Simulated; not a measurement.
Records of electronic-structure calculations.

```yaml
crystal:
  lattice:
    - [-2.0303375, 2.0303375, 2.851094]
    - [2.0303375, -2.0303375, 2.851094]
    - [2.0303375, 2.0303375, -2.851094]
  atoms:
    - { symbol: Al, position: [0.75, 0.25, 0.5] }
    - { symbol: Al, position: [0.25, 0.75, 0.5] }
    - { symbol: Cu, position: [0.5, 0.5, 0.0] }
basis:
  ecutwfc: 500
  xc_grid: 2
hamiltonian:
  xc: r2scan
  pseudopotentials: { kind: paw, paw: { folder: soft_1 } }
kpoints:
  mp_grid: { grid: [13, 13, 13] }
scf:
  occupations: { method: fermi_dirac, width: 0.05 }
  max_iter: 150
output:
  forces: true
  stress: true
relax:
  f_tol: 0.01
  max_steps: 60
  cell: {}
checkpoint:
  write: "../r2scan.run"
  compress: false
  write_wavefunctions: false
  write_every: 100000
# title: The energy per atom of Al2Cu (I4/mmm)
# method: plane-wave PAW DFT, r2SCAN; relaxation of a reference phase for chemical potentials; PAW set soft_1
# program: unnamed code
# settings: cutoff 500 eV, 13×13×13 k-mesh, smearing width 0.05 eV, PAW set soft 1
# cost: 1 run, 22 s in all on 4 threads of Arm Neoverse V1, shared host (the runs of this entry)
# formation energy from Al (fcc) and Cu (fcc): -0.206 eV/atom
# volume per atom, start and end: 15.67 and 15.72 Å³
# cell vectors at the end, lengths: 4.056, 4.056, 4.056 Å
```

```yaml
crystal:
  lattice:
    - [2.7994357, 0.0, 0.0]
    - [0.0, 2.7994357, 0.0]
    - [0.0, 0.0, 5.8033406]
  atoms:
    - { symbol: Ga, position: [0.5, 0.5, 0.28432271] }
    - { symbol: Ga, position: [0.5, 0.5, 0.71567729] }
    - { symbol: Cu, position: [0.0, 0.0, 0.0] }
basis:
  ecutwfc: 500
  xc_grid: 2
hamiltonian:
  xc: r2scan
  pseudopotentials: { kind: paw, paw: { folder: soft_1 } }
kpoints:
  mp_grid: { grid: [14, 14, 7] }
scf:
  occupations: { method: fermi_dirac, width: 0.05 }
  max_iter: 150
output:
  forces: true
  stress: true
relax:
  f_tol: 0.01
  max_steps: 60
  cell: {}
checkpoint:
  write: "../r2scan.run"
  compress: false
  write_wavefunctions: false
  write_every: 100000
# title: Ga2Cu (P4/mmm) as a reference phase
# method: plane-wave PAW DFT, r2SCAN; relaxation of a reference phase for chemical potentials; PAW set soft_1
# program: unnamed code
# settings: cutoff 500 eV, 14×14×7 k-mesh, smearing width 0.05 eV, PAW set soft 1
# cost: 1 run, 26 s in all on 4 threads of Arm Neoverse V1, shared host (the runs of this entry)
# formation energy from Ga (alpha-Ga (Cmce)) and Cu (fcc): -0.078 eV/atom
# volume per atom, start and end: 15.16 and 15.18 Å³
# cell vectors at the end, lengths: 2.817, 2.817, 5.738 Å
```

Measured cost of this study's runs, whether or not they are used above (cell relaxation, r2SCAN, cutoff 500 eV):

| formula | atoms | k-mesh | hardware | wall time |
| --- | --- | --- | --- | --- |
| Ga | 4 | 10×10×9 | 2 threads of Arm Neoverse V2, shared host | 2.4 min |
| Cu | 1 | 18×18×18 | 2 threads of Arm Neoverse V2, shared host | 10 s |
| Al | 1 | 16×16×16 | 2 threads of Arm Neoverse V2, overloaded host | 10 s |

[Logs are printed without paths, hosts, clocks, repeated set-up lines and the standing remarks that a program may print on its own settings, such as how far it seeks lower states.]

[Hosts, paths, dates, database ids (printed as entryN), source tags and the programs' standing remarks are cut or masked in the printed files.]
